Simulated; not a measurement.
# HfIN (layers cut from the bulk crystal): band gap by G0W0 on PBEsol, part 2 of 2

How far does one-shot GW move the PBEsol gap of HfIN (layers cut from the bulk crystal)?

PBEsol, then G0W0 on it, plane waves, PAW. Known limits of the many-body steps: finite bands, screening cutoff and k mesh; no spin-orbit coupling in G0W0; screening cutoff under 40 eV in some runs.

So far. Step 2 (Relaxation): The program's warnings for this run: band table not solved further. Step 3 (Bands along the symmetry lines): Over mesh and path the gap is 0.884 eV, from k = Γ to k = (0.333, 0.333, 0.000). The least direct gap found is 2.111 eV, at k = Γ.

## Step 4: One-shot GW

G0W0 replaces the xc potential by a self-energy built once from the orbitals of the start. Levels are corrected in the window of bands that the input names, at points of the mesh.

This step: G0W0 on PBEsol, plane waves, PAW; PAW set soft_1.

Contents of input.yaml:

```yaml
crystal:
  lattice:
    - [3.6411327964, 0.0, 0.0]
    - [-1.8205663982, 3.1533135003, 0.0]
    - [0.0, 0.0, 36.9]
  atoms:
    - { symbol: I, position: [0.6069530733, 0.3930469267, 0.406882821] }
    - { symbol: Hf, position: [0.27361974, 0.72638026, 0.4657295367] }
    - { symbol: "N", position: [0.9402864067, 0.0597135933, 0.4764556396] }
    - { symbol: "N", position: [0.27361974, 0.72638026, 0.5235443604] }
    - { symbol: Hf, position: [0.9402864067, 0.0597135933, 0.5342704633] }
    - { symbol: I, position: [0.6069530733, 0.3930469267, 0.593117179] }
  periodic: [true, true, false]
kpoints:
  mp_grid: { grid: [6, 6, 1] }
hamiltonian:
  xc: pbesol
  pseudopotentials: { kind: paw, paw: { folder: soft_1 }, xc_functional: pbe }
scf:
  occupations: { method: fixed }
  convergence: { dr2_threshold: 1.0e-10 }
gw:
  n_empty_bands: 504
  ecut_chi: 65.0
  qp_bands: [v2, c2]
  qp_kpoints: band_edges
  screening: { model: contour_deformation }
```

Launch:

```bash
> dft run input.yaml --threads 2 --pin off --max-ram 92160MiB --backend cuda --events-out ev --progress --plain --runs-dir out --devices 1 --max-vram 13GiB
```

Numbers of over 12 decimals in the logs are rounded to 6 here.

Log:

```text
GPUs: using 1 of 1 available (devices: 1).
[...]
GPU FFT provider: cuFFT
GPU libraries: cuBLAS 13.8.2, cuFFT 12.4.0, cuSOLVER 12.3.4
Crystal: 6 atoms, lattice volume = 423.672 Å³
Basis set: ecut = 420 eV, 8163 PW (Γ)
Bands: 58, of which v1, the nominal top of the filled ones, is band 48 counted from 1 (47 counted from 0)
Symmetry: 12 space group operations
[...]
k-points: 7 of 36
[...]
GPU buffer pool allocated for 156250 grid points (all kernels)
[...]
SCF iter   1: F=—  HF=-46834.779045 eV  |F-HF|=—  |Δ(HF+E_count)|=         —  Δρ=6.36e-2  dr2=2.77e1  ethr=3.10e-3  ⟨swp⟩=6.3  Hψ=1703  notcnv=0  defer=54
[...]
SCF iter  15: F=-46828.132806 eV  HF=-46828.132806 eV  |F-HF|=8.73e-10  |Δ(HF+E_count)|=  8.73e-11  Δρ=2.60e-8  dr2=1.15e-11  ethr=1.00e-12  ⟨swp⟩=2.0  Hψ=756  notcnv=0
SCF 1 converged in 15 iterations: F = -46828.132806 eV  dr2 = 1.15e-11
[...]
the band table was solved once the SCF had ended and its energy, with any forces and stress, was formed, with the checks that follow a solve (2184 applications of the Hamiltonian). They found nothing against the state; the energy, forces and stress were not computed again (output.eigenvalues in the input reference)
[...]
G₀W₀ screening: q 1/7
[... further progress lines ...]
SCF converged after 15 iterations
Free energy (F): -46828.132806 eV
[...]
Internal energy: -46828.132806 eV  (E = F + TS)
E sigma→0 (E₀):  -46828.132806 eV
Fermi energy:    -4.912079 eV
[...]
--- Band table (eV; the first three rows and the last of 7) ---
  k-point 0: bands = [... 44 lower, -5.0645, -5.0645, -4.9121, -4.9121, -2.8012, -2.7280, -2.7280, -1.5989 (-1.5989°), ... 6 higher]
  k-point 1: bands = [... 44 lower, -6.5985, -5.6846, -5.6311, -5.3574, -2.5662, -2.4348, -1.9229, -1.2076 (-1.2076°), ... 6 higher]
  k-point 2: bands = [... 44 lower, -7.3322, -6.3527, -6.3358, -6.0690, -2.2284, -2.1818, -1.7970, -1.1926, ... 6 higher]
  k-point 6: bands = [... 44 lower, -8.0793, -7.2516, -7.2516, -6.2042, -4.0276, -2.7020, -1.4468, -1.4468, ... 6 higher]
  ° read free of the cell's end (the report's vacuum.weakly_bound_levels)
--- G₀W₀: contour deformation, 7 samples at zero and on the imaginary axis and 2 off it, 36 q-points, 504 empty bands' worth ---
  eigenvalues of the whole cell's RPA ε∞ on this k-mesh (on a slab, of 1 + 4πα/V) = 1.2314, 2.8401, 2.8401; static W/v taken at q = 0 is 0.516680
  gw.qp_kpoints: band_edges: 6 of 7 stored k-points solved, in 1 pass; an edge of the gap read off the rows below is read off those points alone
    valence top: of the k-points left out ik 4 came nearest to being solved in a further pass, in band 48 (counted from 1, as in the quasiparticle table): it holds the edge there only if its correction is more favourable than any solved in that band by at least 0.656 eV; those differ by 0.444 eV
    conduction bottom: of the k-points left out ik 4 came nearest to being solved in a further pass, in band 49 (counted from 1, as in the quasiparticle table): it holds the edge there only if its correction is more favourable than any solved in that band by at least 1.117 eV; those differ by 0.375 eV
    ik  band        ε_KS         Σx   Σc(E_QP)       V_xc       Z   E_QP_lin       E_QP  E_QP is
     0    47     -4.9121   -18.5211     1.5578   -16.4142  0.7875    -5.4659    -5.4613  root
     0    48     -4.9121   -18.5211     1.5578   -16.4142  0.7875    -5.4659    -5.4613  root
     0    49     -2.8012    -8.2619    -3.8164   -12.7103  0.8041    -2.1634    -2.1692  root
     0    50     -2.7280   -11.1423    -4.5117   -16.6704  0.7828    -1.6921    -1.7117  root
     1    47     -5.6311   -17.7706     1.4589   -15.7345  0.7827    -6.2142    -6.2083  root
     1    48     -5.3574   -18.2511     1.6081   -16.0794  0.7836    -5.9263    -5.9210  root
     1    49     -2.5662   -11.0025    -4.2282   -16.2143  0.7847    -1.5648    -1.5826  root
     1    50     -2.4348   -11.7148    -4.3575   -17.0745  0.7800    -1.4130    -1.4327  root
     2    47     -6.3358   -17.6487     1.7287   -15.2673  0.7747    -6.9968    -6.9884  root
     2    48     -6.0690   -18.2395     1.8503   -15.7958  0.7759    -6.6693    -6.6624  root
     2    49     -2.2284   -10.9531    -4.1882   -16.1487  0.7801    -1.2004    -1.2211  root
     2    50     -2.1818   -11.8385    -4.4266   -17.2973  0.7769    -1.1265    -1.1495  root
     3    47     -6.5352   -17.8621     1.9292   -15.2520  0.7719    -7.2257    -7.2160  root
     3    48     -6.4276   -18.6971     2.0518   -16.1022  0.7697    -6.9762    -6.9706  root
     3    49     -2.9445   -10.1964    -4.0907   -15.2297  0.7871    -1.9860    -2.0019  root
     3    50     -2.0217   -11.8231    -4.6561   -17.5471  0.7718    -0.9258    -0.9538  root
     5    47     -6.8242   -20.1776     2.7210   -17.1006  0.7582    -7.1829    -7.1803  root
     5    48     -6.4365   -20.7556     2.7248   -17.7679  0.7611    -6.7006    -6.6994  root
     5    49     -3.4003   -11.0779    -3.9476   -16.0052  0.7870    -2.4043    -2.4207  root
     5    50     -2.1504   -10.9211    -4.3586   -16.2636  0.7805    -1.1451    -1.1665  root
     6    47     -7.2516   -19.9645     2.9337   -16.6283  0.7494    -7.6579    -7.6541  root
     6    48     -6.2042   -21.8258     2.9989   -18.6778  0.7600    -6.3536    -6.3533  root
     6    49     -4.0276   -11.4397    -3.6195   -15.9962  0.7905    -3.0775    -3.0905  root
     6    50     -2.7020   -10.6145    -4.3765   -15.9526  0.7864    -1.7217    -1.7405  root
```

Elapsed: 58 s, on 1 × NVIDIA H100 80GB HBM3 (shared by 6 runs) with 2 threads of AMD EPYC 7R13 (Zen 3), shared host; peak memory 2.1 GiB; 68 s of CPU time.

This step gave:

```yaml
bands_summed: 552
plane_waves_in_the_screening_matrix: 547
q_points_in_the_mesh: 36
g0w0_gap_over_the_corrected_points: 2.371 eV
k_of_the_valence_top: 0, 0, 0
k_of_the_conduction_bottom: 0.3333, 0.3333, 0
starting_gap_on_the_mesh: 0.8845 eV
z_at_the_valence_top: 0.7875
z_at_the_conduction_bottom: 0.7905
least_direct_g0w0_gap_over_the_corrected_points: 3.263 eV
```

Over 6 of 7 irreducible mesh points the G0W0 gap is 2.371 eV, from k = Γ to k = (0.333, 0.333, 0.000). The PBEsol gap of this run on the mesh is 0.884 eV. The two states that bound the G0W0 gap lie that far apart at the start, so the correction of the gap is 2.371 − 0.884 = +1.487 eV. The program's warnings for this run: metallic iterate.

Labels follow the order of the start: v1 is the top filled band, c1 the lowest empty one; levels that stay degenerate share a row, the window can cut a multiplet, doubted levels are not marked in this list, bands outside the window were not corrected, and the list may be a part of the corrected levels. Levels before and after the correction, in eV, zero at the valence-band top of each column:

```tsv
	conduction bottom	valence top
Kohn-Sham	0.88	0.00
G0W0	2.37	0.00
```

```tsv
	level	occupation	energy (eV)
Kohn-Sham	Γ v2-v1	2	0.000
Kohn-Sham	Γ c1	0	2.111
Kohn-Sham	Γ c2	0	2.184
Kohn-Sham	(0.333 0.333 0) v2	2	-2.339
Kohn-Sham	(0.333 0.333 0) v1	2	-1.292
Kohn-Sham	(0.333 0.333 0) c1	0	0.884
Kohn-Sham	(0.333 0.333 0) c2	0	2.210
G0W0	Γ v2-v1	2	0.000
G0W0	Γ c1	0	3.292
G0W0	Γ c2	0	3.750
G0W0	(0.333 0.333 0) v2	2	-2.193
G0W0	(0.333 0.333 0) v1	2	-0.892
G0W0	(0.333 0.333 0) c1	0	2.371
G0W0	(0.333 0.333 0) c2	0	3.721
```

The parts of the quasiparticle energy for the two states that bound the G0W0 gap, in eV on the run's own scale (QP = start + Σx + Σc − Vxc, with Σc at the quasiparticle energy):

```tsv
edge	k	band	start	Σx	Σc	Vxc	Z	QP
valence top	Γ	47	−4.912	−18.521	1.558	−16.414	0.787	−5.461
conduction bottom	(0.333, 0.333, 0.000)	49	−4.028	−11.440	−3.619	−15.996	0.790	−3.091
```

## Step 5: Spin-orbit coupling in PBEsol

This run has two-component orbitals with spin-orbit coupling.

This step: DFT, PBEsol with spin-orbit coupling, plane waves, PAW; PAW set soft_1.

input.yaml, as its differences from that of step 4:

```diff
@@ -15,13 +15,21 @@
   mp_grid: { grid: [6, 6, 1] }
+  band_path:
+    path: [[0.0, 0.0, 0.0], [0.5, 0.0, 0.0], [0.3333333333, 0.3333333333, 0.0]]
+    npoints: 1
 hamiltonian:
   xc: pbesol
-  pseudopotentials: { kind: paw, paw: { folder: soft_1 }, xc_functional: pbe }
+  pseudopotentials: { kind: paw_fr, paw: { folder: soft_1 }, xc_functional: pbe }
 scf:
-  occupations: { method: fixed }
-  convergence: { dr2_threshold: 1.0e-10 }
-gw:
-  n_empty_bands: 504
-  ecut_chi: 65.0
-  qp_bands: [v2, c2]
-  qp_kpoints: band_edges
-  screening: { model: contour_deformation }
+  occupations: { method: fermi_dirac, width: 0.02 }
+  n_extra_bands: 12
+magnetization:
+  noncollinear: true
+  spin_orbit: true
+output:
+  eigenvalues: true
+  forces: true
+  stress: true
+  write_density: true
+  write_potential: true
+  elf: true
+  volumetric_format: npy
```

Log:

```text
[...]
GPUs: using 1 of 1 available (devices: 1).
[...]
non-collinear run that drives no moment, with spin-orbit: no starting moment large enough to seed its density (crystal.atoms[].spin), no starting occupations that ask for one, no magnetisation constraint and no magnetic field, so the semilocal B_xc is pinned to zero
[...]
GPU FFT provider: cuFFT
GPU libraries: cuBLAS 13.8.2, cuFFT 12.4.0, cuSOLVER 12.3.4
Crystal: 6 atoms, lattice volume = 423.672 Å³
Basis set: ecut = 420 eV, 8163 PW (Γ), exchange–correlation on 50×50×500 points (8 copies of the dense FFT grid, shifted against one another)
Bands: 108, of which v1, the nominal top of the filled ones, is band 96 counted from 1 (95 counted from 0)
Symmetry: 12 space group operations + 12 with time reversal
[...]
k-points: 7 of 36
Projection manifold: j_resolved (fully-relativistic pseudo-atomic orbitals)
[...]
GPU buffer pool allocated for 156250 grid points (all kernels)
[...]
SCF iter   1: F=—  HF=-46877.263195 eV  |F-HF|=—  |Δ(HF+E_count)|=         —  Δρ=6.34e-2  dr2=2.90e1  dr2_m=0.00e0 (ungated)  ethr=3.10e-3  |M|=0.00e0 ∫|m|=0.00e0 μB  |m|>n=0.0e0 m-floor=0.0e0 τ_xc=0.0e0  β_m=0.30  ⟨swp⟩=11.0  Hψ=2532  notcnv=0  defer=4
[...]
spin=Noncollinear: Resta preconditioning applied to the charge; magnetization (m_x, m_y, m_z) channels mix plain (no charge-response kernel on spin).
[...]
site 1: m = (+0.0000, +0.0000, +0.0000) μB, |m| = 0.0000 μB  (R = 0.88 Å)
  site 2: m = (+0.0000, +0.0000, +0.0000) μB, |m| = 0.0000 μB  (R = 0.88 Å)
  site 3: m = (+0.0000, +0.0000, +0.0000) μB, |m| = 0.0000 μB  (R = 0.88 Å)
  site 4: m = (+0.0000, +0.0000, +0.0000) μB, |m| = 0.0000 μB  (R = 0.88 Å)
  site 5: m = (+0.0000, +0.0000, +0.0000) μB, |m| = 0.0000 μB  (R = 1.25 Å)
Free energy (F): -46870.514971 eV
[...]
Internal energy: -46870.514971 eV  (E = F + TS)
E sigma→0 (E₀):  -46870.514971 eV
Entropy (-TS):   -0.000000 eV (-0.000 meV/atom)
Fermi energy:    -4.259341 eV
[...]
--- Forces (eV/Å), atoms counted from 1 ---
  atom   1  I     -0.00000000     0.00000000    -0.11615989
  atom   2  Hf    -0.00000000     0.00000000    -0.01765527
  atom   3  N      0.00000000    -0.00000000    -0.00952026
  atom   4  N      0.00000000     0.00000000     0.00952026
  atom   5  Hf     0.00000000    -0.00000000     0.01765527
  atom   6  I     -0.00000000    -0.00000000     0.11615989
  max |Σ_I F_I| component: 1.39e-17 eV/Å
--- 2D stress c σ (N/m, compression-positive) ---
        2.091964       0.000000       0.000000
        0.000000       2.091964       0.000000
        0.000000       0.000000       0.000000
  P = ½ c Tr σ = 2.0920 N/m
--- Band table (eV; the first three rows and the last of 7) ---
  k-point 0: bands = [... 92 lower, -4.6675, -4.6675, -4.4871, -4.4871, -2.8595, -2.8595, -2.6662, -2.6662, ... 8 higher]
  k-point 1: bands = [... 92 lower, -5.4947, -5.4947, -5.2009, -5.2009, -2.5475, -2.5475, -2.4205, -2.4205, ... 8 higher]
  k-point 2: bands = [... 92 lower, -6.2300, -6.2300, -5.9267, -5.9267, -2.2643, -2.2643, -2.1230, -2.1230, ... 8 higher]
  k-point 6: bands = [... 92 lower, -7.1134, -7.1134, -6.1741, -6.1741, -4.0177, -4.0177, -2.6620, -2.6620, ... 8 higher]
  ° read free of the cell's end (the report's vacuum.weakly_bound_levels)
[key lines of the parts left out:]
SCF converged after 11 iterations
Magnetization: |M| = 0.0000 μB,  M = (+0.0000, +0.0000, +0.0000) μB
```

Wall time 16 s (1 × NVIDIA H100 80GB HBM3 (shared by 6 runs) with 2 threads); peak memory 1.4 GiB.

This step gave:

```
gap                             : 0.4694 eV
valence top at                  : Γ
conduction bottom at            : K
least direct gap                : 1.628 eV
cell height                     : 36.9 Å
thickness between outer atoms   : 6.872 Å
ionisation potential (top face) : 4.487 eV
electron affinity (top face)    : 4.018 eV
```

Over mesh and listed points the gap is 0.469 eV, from k = Γ to k = (0.333, 0.333, 0.000). The least direct gap found is 1.628 eV, at k = Γ. PBEsol+SOC against PBEsol: 0.469 − 0.884 = −0.415 eV, with the same mesh, set of files (read in its fully relativistic form for the spin-orbit run) and cutoff, and both edges at the same k points. The spin-orbit run sees mesh and listed points alone, so its gap is an upper bound: the coupling can move an edge off these points, and the change over the zone, its sign included where it is small, is not known.

## Step 6: Side by side

Each gap is the least one over the points named; times are wall times on shared hosts, not benchmarks. A G0W0 time includes the run's own self-consistent start. Runs with listed points see these and the mesh alone, so an edge that moves elsewhere is missed. Rows marked * are further runs, not shown as steps, whose inputs differ from the G0W0 step on the same start in the columns given; solver thresholds can differ too.

```tsv
level	mesh	files, cutoff	bands summed, screening	points	gap (eV)	valence top	conduction bottom	least direct gap (eV)	time
PBEsol	6×6×1	soft_1 PAW, 420 eV	-	mesh and path	0.884	Γ	(0.333, 0.333, 0.000)	2.111	14 s
PBEsol+SOC	6×6×1	soft_1 PAW, 420 eV	-	mesh and listed points	0.469	Γ	(0.333, 0.333, 0.000)	1.628	16 s
G0W0@PBEsol*	6×6×1	soft_1 PAW, 420 eV	255, 36 eV	6 of 7 irreducible mesh points	2.268	Γ	(0.333, 0.333, 0.000)	3.083	25 s
G0W0@PBEsol	6×6×1	soft_1 PAW, 420 eV	552, 65 eV	6 of 7 irreducible mesh points	2.371	Γ	(0.333, 0.333, 0.000)	3.263	58 s
```

## Step 7: Summary of results

```yaml
pbesol_gap_over_mesh_and_path: 0.884 eV, from k = Γ to k = (0.333, 0.333, 0.000)
g0w0_pbesol_gap_over_6_of_7_irreducible_mesh_points: 2.371 eV, from k = Γ to k = (0.333, 0.333, 0.000)
pbesol_soc_gap_over_mesh_and_listed_points: 0.469 eV
gw_settings: 6×6×1 mesh, 504 empty bands, screening to 65 eV, PAW set soft_1 files
known_limits: finite bands, screening cutoff and k mesh; no spin-orbit coupling in G0W0; screening cutoff under 40 eV in some runs
```

In words: Over 6 of 7 irreducible mesh points the G0W0 gap is 2.371 eV, from k = Γ to k = (0.333, 0.333, 0.000). The PBEsol gap of this run on the mesh is 0.884 eV. The two states that bound the G0W0 gap lie that far apart at the start, so the correction of the gap is 2.371 − 0.884 = +1.487 eV. The valence state moves by −5.461 − (−4.912) = −0.549 eV and the conduction state by −3.091 − (−4.028) = +0.937 eV, on the run's own scale; with 255 bands the edge states move by −0.190 and +1.194 eV, so the split between the edges depends on the bands and cutoff. Both edges that PBEsol shows over mesh and path lie at k points where levels were corrected. Levels at other points were not corrected, so a lower G0W0 gap elsewhere in the zone is not ruled out. From 255 bands and 36 eV to 552 bands and 65 eV the gap moves by 2.371 − 2.268 = +0.103 eV; bands and screening cutoff rise together, so their parts are not told apart. Two runs can't test a law of convergence, so the limit is not known. PBEsol+SOC against PBEsol: 0.469 − 0.884 = −0.415 eV, with the same mesh, set of files (read in its fully relativistic form for the spin-orbit run) and cutoff, and both edges at the same k points. The spin-orbit run sees mesh and listed points alone, so its gap is an upper bound: the coupling can move an edge off these points, and the change over the zone, its sign included where it is small, is not known. What spin-orbit coupling does to the G0W0 levels was not computed, so no sum with the G0W0 gap is formed. For the G0W0 step: the program's warnings for this run: metallic iterate. For the further run with 255 bands on the 6×6×1 mesh, the program warns: metallic iterate. The G0W0 runs are scalar-relativistic. No pair of G0W0 runs that differ in the mesh alone is shown (6×6×1 is a supercell whose nearest images lie 22 Å apart), so the error from the mesh is not known here. G0W0 is shown with one set of atomic data (soft_1 PAW), so the error from the files is not known here. A screening cutoff under 40 eV is crude: G0W0@PBEsol with 255 bands at 36 eV.

[Paths, hosts, dates, memory and timing lines, banners, echoed tables and standing remarks are left out of the program output.]

[Logs are printed without paths, hosts, clocks, repeated set-up lines and the standing remarks that a program may print on its own settings, such as how far it seeks lower states.]

[Runs of the session that timed out or met a known fault of the program may be left out.]

[Cells called generated may have been cut or substituted from an entry of the Crystallography Open Database or the Materials Project.]

[Hosts, paths, dates, database ids (printed as entryN), source tags and the programs' standing remarks are cut or masked in the printed files.]
